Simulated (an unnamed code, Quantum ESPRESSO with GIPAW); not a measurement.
# BAsO4: relaxing the structure ahead of an NMR calculation, part 2 of 2

Aim: relax the atoms of BAsO4 and see how far that moves its NMR shieldings.

DFT, PBEsol, plane-wave PAW (pslibrary 1.0.0 recipes), relaxation.

So far. Step 2 (A first single point): The largest force, 1.74 eV/Å, shows that the atoms would still move at this level, mesh and basis. At 5.8 GPa the cell is away from the equilibrium volume of this level: left free, it would expand.

The database entry behind the starting cell is an old determination (1934), so it need not match the best structure at ambient conditions.

### Step 3. Relaxing the atoms

The free atoms are relaxed at fixed cell.

Input file relax.in:

```
&control
  calculation = 'relax'
  prefix = 'x'
  outdir = './tmp/'
  pseudo_dir = './'
  nstep = 50
  forc_conv_thr = 6.0d-04
  etot_conv_thr = 1.0d-05
/
&system
  ibrav = 0
  nat = 6
  ntyp = 3
  ecutwfc = 50
  ecutrho = 330
  nbnd = 21
/
&electrons
  conv_thr = 1.0d-08
  mixing_beta = 0.7
  electron_maxstep = 100
/
&ions
/
ATOMIC_SPECIES
  As 74.922 As.pbesol-dn-kjpaw_psl.1.0.0-gipaw.UPF
  O 15.999 O.pbesol-n-kjpaw_psl.1.0.0-gipaw.UPF
  B 10.810 B.pbesol-n-kjpaw_psl.1.0.0-gipaw.UPF
CELL_PARAMETERS angstrom
  -2.22900000 2.22900000 3.39800000
  2.22900000 -2.22900000 3.39800000
  2.22900000 2.22900000 -3.39800000
ATOMIC_POSITIONS crystal
  As 0.00000000 0.00000000 0.00000000
  O 0.02000000 0.60000000 0.90000000
  O 0.88000000 0.98000000 0.58000000
  O 0.70000000 0.12000000 0.10000000
  O 0.40000000 0.30000000 0.42000000
  B 0.75000000 0.25000000 0.50000000
K_POINTS automatic
  5 5 5 0 0 0
```

Command:

```bash
mpirun -np 4 pw.x -nk 4 -in relax.in > relax.out
```

Output:

```text
using ibrav=0 with symmetry is DISCOURAGED, use correct ibrav instead

     bravais-lattice index     =            0
     lattice parameter (alat)  =       8.7589  a.u.
     unit-cell volume          =     455.7221 (a.u.)^3
     number of atoms/cell      =            6
     number of atomic types    =            3
     number of electrons       =        42.00
     number of Kohn-Sham states=           21
     kinetic-energy cutoff     =      50.0000  Ry
     charge density cutoff     =     330.0000  Ry
     scf convergence threshold =      1.0E-08
     mixing beta               =       0.7000
     number of iterations used =            8  plain     mixing
     energy convergence thresh.=      1.0E-05
     force convergence thresh. =      6.0E-04
     Exchange-correlation= SLA-PW-PSX-PSC
                           (   1   4  10   8   0   0   0)
     nstep                     =           50

     celldm(1)=   8.758893  celldm(2)=   0.000000  celldm(3)=   0.000000
     celldm(4)=   0.000000  celldm(5)=   0.000000  celldm(6)=   0.000000

     crystal axes: (cart. coord. in units of alat)
               a(1) = (  -0.480905   0.480905   0.733117 )
               a(2) = (   0.480905  -0.480905   0.733117 )
               a(3) = (   0.480905   0.480905  -0.733117 )

     reciprocal axes: (cart. coord. in units 2 pi/alat)
               b(1) = (  0.000000  1.039705  0.682020 )
               b(2) = (  1.039705  0.000000  0.682020 )
               b(3) = (  1.039705  1.039705  0.000000 )

     PseudoPot. # 1 for As read from file:
     ./As.pbesol-dn-kjpaw_psl.1.0.0-gipaw.UPF

     PseudoPot. # 2 for O  read from file:
     ./O.pbesol-n-kjpaw_psl.1.0.0-gipaw.UPF

     PseudoPot. # 3 for B  read from file:
     ./B.pbesol-n-kjpaw_psl.1.0.0-gipaw.UPF

     atomic species   valence    mass     pseudopotential
     As               15.00    74.92200     As( 1.00)
     O                 6.00    15.99900     O ( 1.00)
     B                 3.00    10.81000     B ( 1.00)

      4 Sym. Ops. (no inversion) found

   Cartesian axes

     site n.     atom                  positions (alat units)
         1        As     tau(   1) = (   0.0000000   0.0000000   0.0000000  )
         2        O      tau(   2) = (   0.7117401   0.1538897  -0.2052726  )
         3        O      tau(   3) = (   0.3270157   0.2308346   0.9383892  )
         4        O      tau(   4) = (  -0.2308346   0.3270157   0.5278439  )
         5        O      tau(   5) = (   0.1538897   0.2500708   0.2052726  )
         6        B      tau(   6) = (   0.0000000   0.4809055   0.3665583  )

     number of k points=    21
                       cart. coord. in units 2pi/alat
        k(    1) = (   0.0000000   0.0000000   0.0000000), wk =   0.0160000
        k(    2) = (   0.2079411   0.2079411   0.0000000), wk =   0.0640000
        k(    3) = (   0.4158822   0.4158822   0.0000000), wk =   0.0640000
        k(    4) = (   0.2079411   0.0000000   0.1364040), wk =   0.1280000
        k(    5) = (   0.4158822   0.2079411   0.1364040), wk =   0.1280000
        k(    6) = (   0.6238232   0.4158822   0.1364040), wk =   0.1280000
        k(    7) = (   0.4158822   0.0000000   0.2728079), wk =   0.1280000
        k(    8) = (   0.6238232   0.2079411   0.2728079), wk =   0.1280000
        k(    9) = (   0.2079411  -0.2079411   0.2728079), wk =   0.1280000
        k(   10) = (   0.4158822   0.4158822   0.2728079), wk =   0.1280000
[...]
k(   17) = (   0.0000000   0.0000000   0.5456158), wk =   0.0320000
        k(   18) = (   0.0000000   0.8317643   0.0000000), wk =   0.0640000
        k(   19) = (   0.2079411   0.4158822  -0.1364040), wk =   0.1280000
        k(   20) = (   0.2079411   0.6238232  -0.2728079), wk =   0.1280000
        k(   21) = (   0.6238232   0.2079411  -0.0000000), wk =   0.0640000

     Dense  grid:    46129 G-vectors     FFT dimensions: (  54,  54,  54)

     Smooth grid:    21757 G-vectors     FFT dimensions: (  40,  40,  40)

     Check: negative core charge=   -0.000004

     Initial potential from superposition of free atoms

     starting charge      41.9995, renormalised to      42.0000
     Starting wfcs are   29 randomized atomic wfcs

     Self-consistent Calculation

     iteration #  1     ecut=    50.00 Ry     beta= 0.70
     Davidson diagonalization with overlap
     ethr =  1.00E-02,  avg # of iterations =  2.0

     total energy              =    -528.67598407 Ry
     estimated scf accuracy    <       1.52476721 Ry

     iteration #  2     ecut=    50.00 Ry     beta= 0.70
     Davidson diagonalization with overlap
     ethr =  3.63E-03,  avg # of iterations =  6.2

     total energy              =    -529.48427570 Ry
     estimated scf accuracy    <       0.90025112 Ry

     iteration #  3     ecut=    50.00 Ry     beta= 0.70
     Davidson diagonalization with overlap
     ethr =  2.14E-03,  avg # of iterations =  2.0

     total energy              =    -529.44219626 Ry
     estimated scf accuracy    <       0.19722785 Ry

     iteration #  4     ecut=    50.00 Ry     beta= 0.70
     Davidson diagonalization with overlap
     ethr =  4.70E-04,  avg # of iterations =  6.3

     total energy              =    -529.62665527 Ry
     estimated scf accuracy    <       0.10564973 Ry

[...]
[one-electron energies left out]

!    total energy              =    -529.65357491 Ry
     total all-electron energy =     -5168.511921 Ry
[...]
The total energy is the sum of the following terms:
     one-electron contribution =    -262.79734431 Ry
     hartree contribution      =     154.06123409 Ry
     xc contribution           =     -84.47085325 Ry
     ewald contribution        =    -185.91574645 Ry
     one-center paw contrib.   =    -150.53086499 Ry

     convergence has been achieved in   8 iterations

     Forces acting on atoms (cartesian axes, Ry/au):

[...]
Total force =     0.005003     Total SCF correction =     0.000002
     Energy error            =      4.3E-05 Ry
     Gradient error          =      2.4E-03 Ry/Bohr

     number of scf cycles    =   7
     number of bfgs steps    =   6

     energy             old  =    -529.6535321924 Ry
     energy             new  =    -529.6535749127 Ry

     CASE: energy            _new < energy            _old

     new trust radius        =       0.0046405677 bohr
     new conv_thr            =       0.0000000004 Ry

ATOMIC_POSITIONS (crystal)
[...]
XML data file
     NEW-OLD atomic charge density approx. for the potential

     Check: negative core charge=   -0.000005

     Self-consistent Calculation

[...]
Threshold (ethr) on eigenvalues was too large:
     Diagonalizing with lowered threshold

[...]
End of self-consistent calculation
     [one-electron energies left out]

!    total energy              =    -529.65360807 Ry
     total all-electron energy =     -5168.511954 Ry
[...]
The total energy is the sum of the following terms:
     one-electron contribution =    -263.08913936 Ry
     hartree contribution      =     154.20605121 Ry
     xc contribution           =     -84.47822342 Ry
     ewald contribution        =    -185.76114451 Ry
     one-center paw contrib.   =    -150.53115199 Ry

     convergence has been achieved in  10 iterations

     Forces acting on atoms (cartesian axes, Ry/au):

[...]
Total force =     0.002380     Total SCF correction =     0.000018
     Energy error            =      3.3E-05 Ry
     Gradient error          =      1.2E-03 Ry/Bohr

     number of scf cycles    =   8
     number of bfgs steps    =   7

     energy             old  =    -529.6535749127 Ry
     energy             new  =    -529.6536080744 Ry

     CASE: energy            _new < energy            _old

     new trust radius        =       0.0040322643 bohr
     new conv_thr            =       0.0000000002 Ry

ATOMIC_POSITIONS (crystal)
[...]
XML data file
     NEW-OLD atomic charge density approx. for the potential

     Check: negative core charge=   -0.000005

     Self-consistent Calculation

[...]
Threshold (ethr) on eigenvalues was too large:
     Diagonalizing with lowered threshold

[...]
total energy              =    -529.65361750 Ry
[...]
iteration #  6     ecut=    50.00 Ry     beta= 0.70
     Davidson diagonalization with overlap
     ethr =  8.16E-11,  avg # of iterations =  6.0

     total energy              =    -529.65361751 Ry
     estimated scf accuracy    <       0.00000001 Ry

     iteration #  7     ecut=    50.00 Ry     beta= 0.70
     Davidson diagonalization with overlap
     ethr =  2.70E-11,  avg # of iterations =  2.5

     total energy              =    -529.65361751 Ry
     estimated scf accuracy    <          1.5E-09 Ry

     iteration #  8     ecut=    50.00 Ry     beta= 0.70
     Davidson diagonalization with overlap
     ethr =  3.60E-12,  avg # of iterations =  7.7

     total energy              =    -529.65361751 Ry
     estimated scf accuracy    <          8.6E-10 Ry

     iteration #  9     ecut=    50.00 Ry     beta= 0.70
     Davidson diagonalization with overlap
     ethr =  2.05E-12,  avg # of iterations =  5.7

     total energy              =    -529.65361751 Ry
     estimated scf accuracy    <          2.4E-10 Ry

     iteration # 10     ecut=    50.00 Ry     beta= 0.70
     Davidson diagonalization with overlap
     ethr =  5.77E-13,  avg # of iterations =  3.6

     End of self-consistent calculation
     [one-electron energies left out]

!    total energy              =    -529.65361751 Ry
     total all-electron energy =     -5168.511964 Ry
     estimated scf accuracy    <          1.4E-11 Ry

     The total energy is the sum of the following terms:
     one-electron contribution =    -263.34915823 Ry
     hartree contribution      =     154.33500230 Ry
     xc contribution           =     -84.48483947 Ry
     ewald contribution        =    -185.62322718 Ry
     one-center paw contrib.   =    -150.53139493 Ry

     convergence has been achieved in  10 iterations

     Forces acting on atoms (cartesian axes, Ry/au):

[...]
atom    2 type  2   force =     0.00000420   -0.00000895   -0.00000768
     atom    3 type  2   force =     0.00000895    0.00000420    0.00000768
     atom    4 type  2   force =    -0.00000420    0.00000895   -0.00000768
     atom    5 type  2   force =    -0.00000895   -0.00000420    0.00000768
     atom    6 type  3   force =     0.00000000   -0.00000000    0.00000000

     Total force =     0.000025     Total SCF correction =     0.000010
     SCF correction compared to forces is large: reduce conv_thr to get better values
     Energy error            =      9.4E-06 Ry
     Gradient error          =      9.0E-06 Ry/Bohr

     bfgs converged in   9 scf cycles and   8 bfgs steps
     (criteria: energy <  1.0E-05 Ry, force <  6.0E-04 Ry/Bohr)

     End of BFGS Geometry Optimization

     Final energy             =    -529.6536175144 Ry

     File ./tmp/x.bfgs deleted, as requested
Begin final coordinates

ATOMIC_POSITIONS (crystal)
[...]
O                0.0336833703        0.5890159482        0.8887648948
O                0.8550815245        0.9663166297        0.5553325779
O                0.7002510534        0.1449184755        0.1112351052
O                0.4109840518        0.2997489466        0.4446674221
B                0.7500000000        0.2500000000        0.5000000000
End final coordinates

     XML data file, charge density, pseudopotentials, collected wavefunctions

   JOB DONE.
```

Step by step:

```csv
step,energy less that of the first step (eV),largest force (eV/Å)
1,0.0000,1.9452
2,-0.1506,0.7207
3,-0.1879,0.5536
4,-0.2183,0.3946
5,-0.2449,0.1786
6,-0.2508,0.0889
7,-0.2514,0.0643
8,-0.2519,0.0306
9,-0.2520,0.0003
```

The atoms that moved most (Å):

```csv
atom,dx,dy,dz,length
O2,-0.080,0.030,0.047,0.098
O3,-0.030,-0.080,-0.047,0.098
O4,0.080,-0.030,0.047,0.098
O5,0.030,0.080,-0.047,0.098
```

The relaxed structure:

```
As O B
1.0
    -2.22900    2.22900    3.39800
     2.22900   -2.22900    3.39800
     2.22900    2.22900   -3.39800
As O B
1 4 1
Direct
  0.00000 0.00000 0.00000
  0.03368 0.58902 0.88876
  0.85508 0.96632 0.55533
  0.70025 0.14492 0.11124
  0.41098 0.29975 0.44467
  0.75000 0.25000 0.50000
```

The relaxation ends 42 meV an atom lower, with a largest force of 3.2e-4 eV/Å.

### Step 4. Shieldings on the relaxed structure

The current that a uniform magnetic field induces gives the shielding at each nucleus.

pw.x and gipaw.x (a patched development version of Quantum ESPRESSO), PBEsol, 55 Ry, mesh 6×6×6.

Input file nmr.in:

```
&inputgipaw
  job = 'nmr'
  prefix = 'x'
  tmp_dir = './tmp/'
  restart_mode = 'from_scratch'
  verbosity = 'low'
  q_gipaw = 0.01
  spline_ps = .true.
  conv_threshold = 1.0d-11
  use_nmr_macroscopic_shape = .false.
  pawproj(1) = .true.
  pawproj(2) = .true.
  pawproj(3) = .true.
/
```

Command:

```bash
mpirun -np 4 gipaw.x -in nmr.in > nmr.out
```

Output:

```text
[banner, memory and clock lines left out]
[a note of our patched build left out]

     Parallelizing q-star over 1 images

     IMPORTANT: XC functional enforced from input :
     Exchange-correlation= PBESOL
                           (   1   4  10   8   0   0   0)
     Any further DFT definition will be discarded
     Please, verify this is what you really want

     Check: negative core charge=   -0.000005
[...]
alpha_pv=     71.1547 eV

     spline_ps is .false., expect some extrapolation errors

     q-space interpolation up to    66.00 Rydberg

     GIPAW job: nmr
     NMR macroscopic correction: no
[...]
Computing the magnetic susceptibility     isolve=0    ethr=  0.1000E-10
     Starting from scratch
     k-point #    1 of    36      pool #  1
[...]
End of magnetic susceptibility calculation

     f-sum rule (1st term):
           -32.0395          0.0019         -0.0000
            -0.0019        -32.0395         -0.0000
             0.0000          0.0000        -32.0292

[...]
Atom  5  O   pos: (  0.160349  0.267337  0.195057)  para_lq sigma:        -215.25
[...]
Atom  6  B   pos: (  0.000000  0.480905  0.366558)  para_lq sigma:          -3.40
[...]
Total NMR chemical shifts in ppm: ---------------------------------------
     (adopting the Simpson convention for anisotropy and asymmetry)-----------

     Atom  1  As  pos: (  0.000000  0.000000  0.000000)  Total sigma:        1018.36
[...]
As      1    anisotropy:     31.24    eta:    0.0000
[...]
Atom  2  O   pos: (  0.694474  0.160349 -0.195057)  Total sigma:         113.65
[...]
O       2    anisotropy:    108.69    eta:    0.1249
[...]
Atom  3  O   pos: (  0.320556  0.213569  0.928174)  Total sigma:         113.65
[...]
Atom  4  O   pos: ( -0.213569  0.320556  0.538059)  Total sigma:         113.65
[...]
Atom  5  O   pos: (  0.160349  0.267337  0.195057)  Total sigma:         113.65
[...]
Atom  6  B   pos: (  0.000000  0.480905  0.366558)  Total sigma:          84.69
[...]
B       6    anisotropy:      4.41    eta:    0.0000
[...]
```

Before and after:

```csv
site,atom no.,mean bond before (Å),after (Å),σ_iso before (ppm),after (ppm)
As,1,1.661,1.704,1040.4,1018.4
O,2,1.574,1.588,144.9,113.6
B,6,1.487,1.471,84.6,84.7
```

### Step 5. Summary of results

```yaml
sigma_iso_of_as: 1018 ppm
sigma_iso_of_o: 113.6 ppm
sigma_iso_of_b: 84.7 ppm
```

What this shows: The largest change of shielding is -31.3 ppm, on O. The largest move of an atom is 0.098 Å in the cell's frame. In PBE checks against another PAW code, field gradients made this way came out 2 to 6 % larger on O (three silicas and corundum) and 10 % smaller on Al (corundum alone). This build of gipaw.x prints that it is not audited and that its numbers are no references by themselves. The session's other runs are not shown; 1 of its 17 runs failed.

[Banner, clock, file and message-heading lines were taken out of the pw.x and gipaw.x logs.]

[Logs are printed without paths, hosts, clocks, repeated set-up lines and the standing remarks that a program may print on its own settings, such as how far it seeks lower states.]

[Hosts, paths, dates, database ids (printed as entryN), source tags and the programs' standing remarks are cut or masked in the printed files.]

[This study's Quantum ESPRESSO runs used a patched development version (8.0dev).]
